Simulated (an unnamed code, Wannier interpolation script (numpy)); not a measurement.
## TiAg: Hall response at cheaper and tighter settings

Cheaper and tighter settings are run for TiAg. Which results move, and what do they cost?

Program: the unnamed code. Level of theory: PBEsol, plane waves, spinors with spin–orbit coupling; Wannier interpolation. Results are calculated unless marked as measured.

### Step 1. Starting point

It takes space group P4/mmm (No. 123, tetragonal). Conventional cell: a = 2.902 Å, b = 2.902 Å, c = 4.077 Å, α = 90.00°, β = 90.00°, γ = 90.00°. Ti has 8 Ag at 2.89 Å and 4 Ti at 2.90 Å nearest. Ag has 8 Ti at 2.89 Å and 4 Ag at 2.90 Å nearest. Farther neighbours are not listed.

The cell is taken from the Crystallography Open Database. 

### Step 2. SCF on spinors, the unnamed code

Without spin–orbit coupling the anomalous Hall conductivity of a collinear magnet vanishes, so the run uses two-component states. It also sets the energy scale for the windows of the Wannier step. With the coupling on, the direction of the moments lowers the symmetry and decides which components may be finite. A path through the zone is solved too, as a test for the model.

Starting order: parallel moments, majority spin along (0.00, 0.00, 1.00).

input.yaml

```yaml
crystal:
  lattice:
    - [2.902, 0.0, 0.0]
    - [0.0, 2.902, 0.0]
    - [0.0, 0.0, 4.077]
  atoms:
    - { symbol: Ti, position: [0.5, 0.5, 0.5], spin: 1.0, spin_axis: [0.0, 0.0, 1.0] }
    - { symbol: Ag, position: [0.0, 0.0, 0.0] }
kpoints:
  mp_grid: { grid: [6, 6, 4] }
  band_path:
    path:
      - [0.0, 0.0, 0.0]
      - [0.0, 0.5, 0.0]
      - [0.5, 0.5, 0.0]
      - [0.0, 0.0, 0.0]
      - [0.0, 0.0, 0.5]
      - [0.0, 0.5, 0.5]
    npoints: 15
scf:
  occupations: { method: fermi_dirac, width: 0.05 }
  n_extra_bands: 23
  max_iter: 120
hamiltonian:
  xc: pbesol
  pseudopotentials: { kind: nc_fr }
magnetization:
  noncollinear: true
  spin_orbit: true
basis:
  ecutwfc: 800.0
output:
  write_bands: true
  eigenvalues: true
checkpoint:
  write: ck
```

Launch:

```console
$ dft run input.yaml --threads 2 --pin off --max-ram 5120MiB --backend cpu --events-out ev --progress --plain --runs-dir out
```

Numbers of over 12 decimals in the logs are rounded to 6 here.

Log:

```text
Warning: basis.ecutwfc = 800 eV is below the records' recommended 1142.878222 eV, and the density's cutoff is lower with it unless basis.ecutrho_ratio is high enough to keep the records' density cutoff: compare with a run at a higher cutoff
scf.n_extra_bands = 23 over 31 filled bands (N_el = 31.0): the run solves 54 bands
Engine: dft, aarch64-unknown-linux-gnu
Pseudopotentials: kind: nc_fr
[...]
k-point 0: bands = [... 27 lower, 11.7093, 14.7054, 15.1931, 15.2763, 15.4904, 17.3873, 17.4699, 17.6174, ... 19 higher]
  k-point 1: bands = [... 27 lower, 11.7254, 13.9486, 14.0904, 14.5616, 15.0535, 16.5050, 16.6731, 17.2778, ... 19 higher]
  k-point 2: bands = [... 27 lower, 11.5750, 11.7350, 11.7363, 14.4122, 14.9092, 16.1636, 16.3664, 16.9803, ... 19 higher]
  k-point 29: bands = [... 27 lower, 13.5895, 14.3043, 14.4008, 14.4513, 14.5531, 17.1766, 17.3905, 18.8113, ... 19 higher]
[key lines of the parts left out:]
SCF converged after 15 iterations
Magnetization: |M| = 0.3470 μB,  M = (+0.0000, -0.0000, +0.3470) μB
Free energy (F): -5827.427641 eV
Fermi energy:    15.500957 eV
```

Run time: 41 s. Hardware: 2 threads of Arm Neoverse V2, shared host; peak memory 0.55 GiB.

Read from the output:

- Fermi energy: 15.50 eV
- magnetization: 0.3470 μB

The largest moment ends at 0.24 μB, far under the largest typed one.

The cutoff lies under the one recommended for these potentials, to save time; total energies need not be converged at it.

### Step 3. Overlaps and projections

The dense sums are done on a tight-binding model made from this coarse mesh. The frozen window covers the Fermi energy, where the model has to be best; the outer window reaches high to give the trial orbitals states to project on.

Trial orbitals: Ti 4s, Ti 4p, Ti 3d, Ag 5s, Ag 5p and Ag 4d (36 spinor functions). The windows are counted from the Fermi energy of the run before: outer to 37.4 eV above it, frozen to 2.0 eV.

input.yaml, the sections that differ from step 2:

```yaml
kpoints:
  mp_grid: { grid: [6, 6, 4] }
checkpoint:
  read: ck
  post_process_only: true
output:
  wannier:
    kmesh: [4, 4, 3]
    projections:
      - { species: Ti, l: s, shell: 4 }
      - { species: Ti, l: p, shell: 4 }
      - { species: Ti, l: d, shell: 3 }
      - { species: Ag, l: s, shell: 5 }
      - { species: Ag, l: p, shell: 5 }
      - { species: Ag, l: d, shell: 4 }
    seedname: w
    disentanglement:
      window: [7.96, 52.89]
      frozen_window: [7.96, 17.5]
      conv_tol: 1.0e-07
      mix: 1.0
    minimise: true
    conv_tol: 1.0e-05
    max_iter: 1500
    write_tb: true
    ahc: { kmesh: [16, 16, 12], sigma_tolerance_s_per_cm: 50.0 }
# crystal, scf, hamiltonian, magnetization, basis: as in step 2
```

Log:

```text
[...]
Ti: the file doesn't list 4p, so it is added from the neutral free atom
Ag: the file doesn't list 5p, so it is added from the neutral free atom
[...]
Crystal: 2 atoms, lattice volume = 34.335 Å³
Basis set: ecut = 800 eV, 1763 PW (Γ)
Bands: 54, of which v1, the nominal top of the filled ones, is band 31 counted from 1 (30 counted from 0)
Symmetry: 8 space group operations + 8 with time reversal
[...]
WARN: <dir> 1426 periodic images of 1426 elements of H(R) lie 4.88e-4 to 1.95e-3 Å beyond their element's nearest image, near the 9.77e-4 Å window within which an element is shared among its images; whether they share it moves the interpolated H(k) by 3.0e-2 eV (Frobenius norm, root mean square over the Brillouin zone); at the model's own mesh points H(k) does not change
[key lines of the parts left out:]
Magnetization: |M| = 0.3470 μB,  M = (+0.0000, -0.0000, +0.3470) μB
Free energy (F): -5827.427641 eV
Fermi energy:    15.500957 eV
```

Run time: 1.7 min. Hardware: 2 threads; peak memory 0.68 GiB.

Numbers from this step:

| Property | Result |
| --- | --- |
| gauge-invariant spread | 26.71 Å² |
| total spread | 33.78 Å² |
| line searches of the spread | 43 |
| subspace iterations | 54 |
| mean miss of frozen states between mesh points | 0.007058 eV |

The run warns that some states missed the solver's threshold; the test on the path below shows whether that reached the model.

### Step 4. Interpolation on dense meshes

The Berry curvature peaks sharply where spin–orbit coupling splits states near the Fermi energy, so the sum is repeated on finer meshes, and a temperature smooths the occupation step.

A script picks the subspace from the projections, lowers the spread by a short descent, and takes spin and orbital operators from the orthonormalised projections. Pairs of states closer than 0.02 eV are damped in the spin and orbital sums (the key broadening serves the optics alone). Meshes are rounded to multiples of the Wannier mesh, and the results are averaged over the point group, which imposes its zeros and equalities. The tops of the windows are set anew from the energies on the Wannier mesh. The key l_leaves_out drops the listed p shells from the orbital operator. Vectors are given as (σ_yz, σ_zx, σ_xy). The axis is that of the majority spin, which the programs print as a positive magnetization (up less down electrons); the magnetic moment of electrons points against their spin, so papers that count along it give the other sign.

berry.in

```
seed = w
model = projections
fermi_energy = 15.50096
temperature = 300
threads = 2
electrons = 15
moments = 0.000 -0.000 0.242  0.000 -0.000 0.013
meshes = 16 16 12  36 36 27  52 52 39
reduce_mesh = true
outer_window = 7.96 52.52
frozen_window = 7.96 17.50
subspace_iterations = 15
spread_steps = 150
start = atomic
l_leaves_out = 2 5  # p shells of the metals
broadening = 0.1
plane = -0.0 -0.5 -0.5  0 1 0  0 0 1
plane_points = 61
node_window = 0.2
node_mesh = 14
tight_binding_limit = true
bands_file = bands.tsv
path = 0 0 0  0 0.5 0  0.5 0.5 0  0 0 0  0 0 0.5  0 0.5 0.5
check_window = 1.5
```

Launch:

```console
$ python berry.py berry.in
```

Log:

```text
Wannier interpolation of Berry-phase quantities

 bands 88, functions 36, k-points 48 (4 4 3), neighbours 6
 states in the outer window: 64 to 71; frozen: 18 to 22
 subspace: Omega_I = 26.9112 A^2 after 15 iterations; least singular value of the projections 6.11e-02; spread descent 150 steps; share on the trial orbitals 0.9870
 total spread 34.2162 A^2
   n      centre (A)                     spread (A^2)
   1    0.9477    1.9549    2.0376     1.1534
   2    0.9443    0.9441    2.0389     1.1586
   3    1.4500    1.4518    2.7900     1.1104
   4    1.4505    1.4506    1.2830     1.1102
   5    1.9566    1.9549    2.0383     1.1525
   6    1.9603    0.9421    2.0386     1.1576
[...]
sums are averaged over 16 operations of the point group (8 with time reversal)
 Fermi level of the model for 15 electrons at 300 K: 15.4694 eV (-32 meV from the typed one)

 bands on the path within 1.5 eV of the Fermi level: miss against the run's own, r.m.s. 30.7 meV, largest 137 meV (887 levels)
 model ready after 12 s

 anomalous Hall conductivity at the Fermi level (S/cm)
   mesh            T = 0: yz          zx          xy    |  T: yz          zx          xy       seconds   points summed
   16   16   12          0.0         0.0       -32.3  |         0.0         0.0       -97.3       3.7      3072
   36   36   27          0.0         0.0        35.7  |         0.0         0.0       -53.3       4.4      3600
   52   52   39          0.0         0.0       117.5  |         0.0         0.0      -486.8      11.3      9408
 mesh 16 16 12: spin Hall z:xy x:yz y:zx    -156.3     113.7       7.8; orbital    2274.7    2800.4    2322.7; Nernst   0.000   0.000  -0.460
 mesh 36 36 27: spin Hall z:xy x:yz y:zx     -64.6     123.1      11.5; orbital    2284.8    2708.5    2243.2; Nernst   0.000   0.000  -0.610
 mesh 52 52 39: spin Hall z:xy x:yz y:zx     -37.6     134.8       6.9; orbital    2226.6    2757.2    2241.4; Nernst   0.000   0.000  10.510
 without the off-diagonal position elements, mesh 36 36 27, at T:         0.0         0.0       -58.9
 largest part removed by the averaging on the shifted mesh 16 16 12 (noise of model and mesh): ahc 59, shc 185, ohc 234

 at the Fermi level, T = 300 K: states below 14.999, density of states 2.799 /eV a cell
 anomalous Nernst conductivity yz zx xy (A/(m K)):     0.000     0.000    10.510
 plasma energies xx yy zz (eV):    5.759    5.759    5.026
 spin moment of the model (muB):    0.000    0.000    0.425
 orbital moment about the atoms (muB):   0.0000   0.0000  -0.0053
 spin Hall conductivity ((hbar/e) S/cm); rows current, columns field
   x         0.0        0.0        0.0
             0.0        0.0      134.8
             0.0       -6.9        0.0
   y         0.0        0.0     -134.8
             0.0        0.0        0.0
             6.9        0.0        0.0
   z         0.0      -37.6        0.0
            37.6        0.0        0.0
             0.0        0.0        0.0
 orbital (atom-centred) Hall conductivity ((hbar/e) S/cm); rows current, columns field
   x         0.0        0.0        0.0
             0.0        0.0     2757.2
             0.0    -2241.4        0.0
   y         0.0        0.0    -2757.2
             0.0        0.0        0.0
          2241.4        0.0        0.0
   z         0.0     2226.6        0.0
         -2226.6        0.0        0.0
             0.0        0.0        0.0
[...]
curvature map on 61 x 61 points: largest |Omega| x y z (A^2)      269.9       34.8       67.1

 touching points of neighbouring bands within 0.2 eV: 38 found (11 s; the search isn't exhaustive)
    k (fractional)              lower band  E-EF (eV)  Chern number
  -0.0675   0.1143   0.0001       14      -0.106 line or unresolved
  -0.1168  -0.0664   0.0001       14      -0.105 line or unresolved
   0.2004   0.1844   0.1063       14      -0.050 line or unresolved
   0.1123   0.0655  -0.0005       14      -0.112 line or unresolved
   0.1073  -0.0656  -0.0003       14      -0.118 line or unresolved
  -0.1092  -0.1743  -0.0003       14       0.052 line or unresolved
  -0.0661  -0.1176   0.0001       14      -0.104 line or unresolved
  -0.0994  -0.0654   0.0001       14      -0.129 line or unresolved
  -0.1922  -0.1287   0.0000       14       0.125 line or unresolved
  -0.2189  -0.3503   0.0011       13       0.158 line or unresolved
  -0.1776   0.1784  -0.1166       14      -0.145 line or unresolved
  -0.3528  -0.2187   0.0097       13       0.152 line or unresolved
  -0.1782   0.1785   0.1164       14      -0.143 line or unresolved
  -0.0004  -0.5000   0.3145       17       0.009 line or unresolved
  -0.5000   0.0002   0.3146       17       0.009 line or unresolved
   0.3513  -0.2190   0.0035       13       0.158 line or unresolved
   0.1633  -0.4075   0.0001       15      -0.070 line or unresolved
  -0.0737  -0.4149   0.2531       17       0.143 line or unresolved
  -0.4325   0.0532  -0.2335       17       0.050       +1
   0.2184   0.3525   0.0109       13       0.150 line or unresolved
   0.3507   0.2203  -0.0012       13       0.164 line or unresolved
  -0.2071  -0.1383   0.0000       15       0.186 line or unresolved
  -0.1405  -0.2079   0.0000       15       0.191 line or unresolved
  -0.2848   0.0775   0.0000       15      -0.077 line or unresolved
   0.0713  -0.2865   0.0000       15      -0.097 line or unresolved
   0.0729   0.4595  -0.3354       15      -0.187 line or unresolved
  -0.4487  -0.0283   0.2245       17      -0.019 line or unresolved
   0.0721   0.4609   0.3296       15      -0.194 line or unresolved
  -0.2016   0.1431   0.0000       14       0.175 line or unresolved
  -0.0496   0.4368   0.2304       17       0.033       -1
  -0.4781   0.0612   0.4997       16      -0.076       -1
   0.0615   0.4780   0.4999       16      -0.077       -1
   0.4542   0.0770   0.3914       15      -0.141       -1
   0.0265   0.4486  -0.2244       17      -0.021 line or unresolved
   0.4142   0.0772  -0.2554       17       0.154 line or unresolved
   0.4781   0.0617  -0.4996       16      -0.076       +1
  -0.1948  -0.3897  -0.0439       15       0.113 line or unresolved
  -0.4039  -0.1958  -0.0998       15      -0.002 line or unresolved

 done after 49 s
```

The job ended after 49 s (2 threads; peak memory 0.28 GiB).

The model's spin moment lies too far from the self-consistent one (limit: 5 % plus 0.06 μB), so its sums are not taken as properties.

Numbers from this step:

```
least singular value of the projections            : 0.06113
miss along the path near the Fermi energy, r.m.s.  : 0.03067 eV
miss along the path near the Fermi energy, largest : 0.1371 eV
```

### Step 5. The state with spin–orbit coupling, the unnamed code

The chain is run anew with the cutoff, the self-consistent mesh, the Wannier mesh and the top of the frozen window raised together, so their effects aren't told apart.

Starting order: parallel moments, majority spin along (0.00, 0.00, 1.00).

input.yaml, the sections that differ from step 3:

```yaml
kpoints:
  mp_grid: { grid: [7, 7, 5] }
  band_path:
    path:
      - [0.0, 0.0, 0.0]
      - [0.0, 0.5, 0.0]
      - [0.5, 0.5, 0.0]
      - [0.0, 0.0, 0.0]
      - [0.0, 0.0, 0.5]
      - [0.0, 0.5, 0.5]
    npoints: 15
basis:
  ecutwfc: 910.0
output:
  write_bands: true
  eigenvalues: true
checkpoint:
  write: ck
# crystal, scf, hamiltonian, magnetization: as in step 3
```

Launch:

```console
$ dft run input.yaml --threads 2 --pin off --max-ram 5120MiB --backend cpu --events-out ev --progress --plain --runs-dir out
```

Log:

```text
[...]
Crystal: 2 atoms, lattice volume = 34.335 Å³
Basis set: ecut = 910 eV, 2141 PW (Γ)
Bands: 54, of which v1, the nominal top of the filled ones, is band 31 counted from 1 (30 counted from 0)
Symmetry: 8 space group operations + 8 with time reversal
[...]
k-points: 30 of 245 (time reversal used)
[...]
k-point 0: bands = [... 27 lower, 11.7236, 14.4008, 15.0964, 15.6418, 15.7745, 17.3081, 17.4839, 17.5218, ... 19 higher]
  k-point 1: bands = [... 27 lower, 11.7340, 14.2891, 14.2964, 14.7782, 15.5445, 16.5457, 17.0371, 17.2593, ... 19 higher]
  k-point 2: bands = [... 27 lower, 11.7509, 12.2524, 12.5734, 14.1268, 15.3885, 16.0342, 16.6898, 16.9165, ... 19 higher]
  k-point 29: bands = [... 27 lower, 13.9664, 14.1217, 14.4982, 14.6465, 15.0620, 16.9607, 17.6690, 18.0155, ... 19 higher]
[key lines of the parts left out:]
SCF converged after 16 iterations
Magnetization: |M| = 1.0319 μB,  M = (+0.0000, -0.0000, +1.0319) μB
Free energy (F): -5827.852457 eV
Fermi energy:    15.475568 eV
```

The job ended after 43 s (2 threads; peak memory 0.63 GiB; 84 s of CPU time).

Numbers from this step:

```yaml
fermi_energy: 15.48 eV
magnetization: 1.032 μB
```

The run ends ferromagnetic, in the typed pattern.

Against the run before, the free energy moves by -212 meV an atom.

### Step 6. Overlaps and projections

The Wannier step is made anew for this run.

Trial orbitals: Ti 4s, Ti 4p, Ti 3d, Ag 5s, Ag 5p and Ag 4d (36 spinor functions). The windows are counted from the Fermi energy of the run before: outer to 37.4 eV above it, frozen to 3.0 eV.

input.yaml, the sections that differ from step 5:

```yaml
kpoints:
  mp_grid: { grid: [7, 7, 5] }
checkpoint:
  read: ck
  post_process_only: true
output:
  wannier:
    kmesh: [5, 5, 4]
    projections:
      - { species: Ti, l: s, shell: 4 }
      - { species: Ti, l: p, shell: 4 }
      - { species: Ti, l: d, shell: 3 }
      - { species: Ag, l: s, shell: 5 }
      - { species: Ag, l: p, shell: 5 }
      - { species: Ag, l: d, shell: 4 }
    seedname: w
    disentanglement:
      window: [7.86, 52.86]
      frozen_window: [7.86, 18.48]
      conv_tol: 1.0e-07
      mix: 1.0
    minimise: true
    conv_tol: 1.0e-05
    max_iter: 1500
    write_tb: true
    ahc: { kmesh: [15, 15, 12], sigma_tolerance_s_per_cm: 50.0 }
# crystal, scf, hamiltonian, magnetization, basis: as in step 5
```

Log:

```text
[...]
Ti: the file doesn't list 4p, so it is added from the neutral free atom
Ag: the file doesn't list 5p, so it is added from the neutral free atom
[...]
Crystal: 2 atoms, lattice volume = 34.335 Å³
Basis set: ecut = 910 eV, 2141 PW (Γ)
Bands: 54, of which v1, the nominal top of the filled ones, is band 31 counted from 1 (30 counted from 0)
Symmetry: 8 space group operations + 8 with time reversal
[...]
k-point 0: bands = [... 27 lower, 11.7236, 14.4008, 15.0964, 15.6418, 15.7745, 17.3081, 17.4839, 17.5218, ... 19 higher]
  k-point 1: bands = [... 27 lower, 11.7340, 14.2891, 14.2964, 14.7782, 15.5445, 16.5457, 17.0371, 17.2593, ... 19 higher]
  k-point 2: bands = [... 27 lower, 11.7509, 12.2524, 12.5734, 14.1268, 15.3885, 16.0342, 16.6898, 16.9165, ... 19 higher]
  k-point 29: bands = [... 27 lower, 13.9664, 14.1217, 14.4982, 14.6465, 15.0620, 16.9607, 17.6690, 18.0155, ... 19 higher]
[...]
[key lines of the parts left out:]
Magnetization: |M| = 1.0319 μB,  M = (-0.0000, -0.0000, +1.0319) μB
Free energy (F): -5827.852457 eV
Fermi energy:    15.475568 eV
```

Run time: 2.3 min. Hardware: 2 threads; peak memory 1.3 GiB.

Read from the output:

```
gauge-invariant spread                         : 28.39 Å²
total spread                                   : 36.05 Å²
line searches of the spread                    : 55
subspace iterations                            : 74
mean miss of frozen states between mesh points : 0.003684 eV
```

The run warns that some states missed the solver's threshold; the test on the path below shows whether that reached the model.

(Part 1 of 3 ends here.)

[Logs and program files are shortened in this print: banners, set-up blocks, solver, clock and traceback lines can be left out without a mark of their own.]

[Logs are printed without paths, hosts, clocks, repeated set-up lines and the standing remarks that a program may print on its own settings, such as how far it seeks lower states.]

[Hosts, paths, dates, database ids (printed as entryN), source tags and the programs' standing remarks are cut or masked in the printed files.]

[Where a cell is said to come from a database of computed structures, the database is the Materials Project.]

[Lattice constants of own cells that a recipe calls measured were typed without a cited source.]
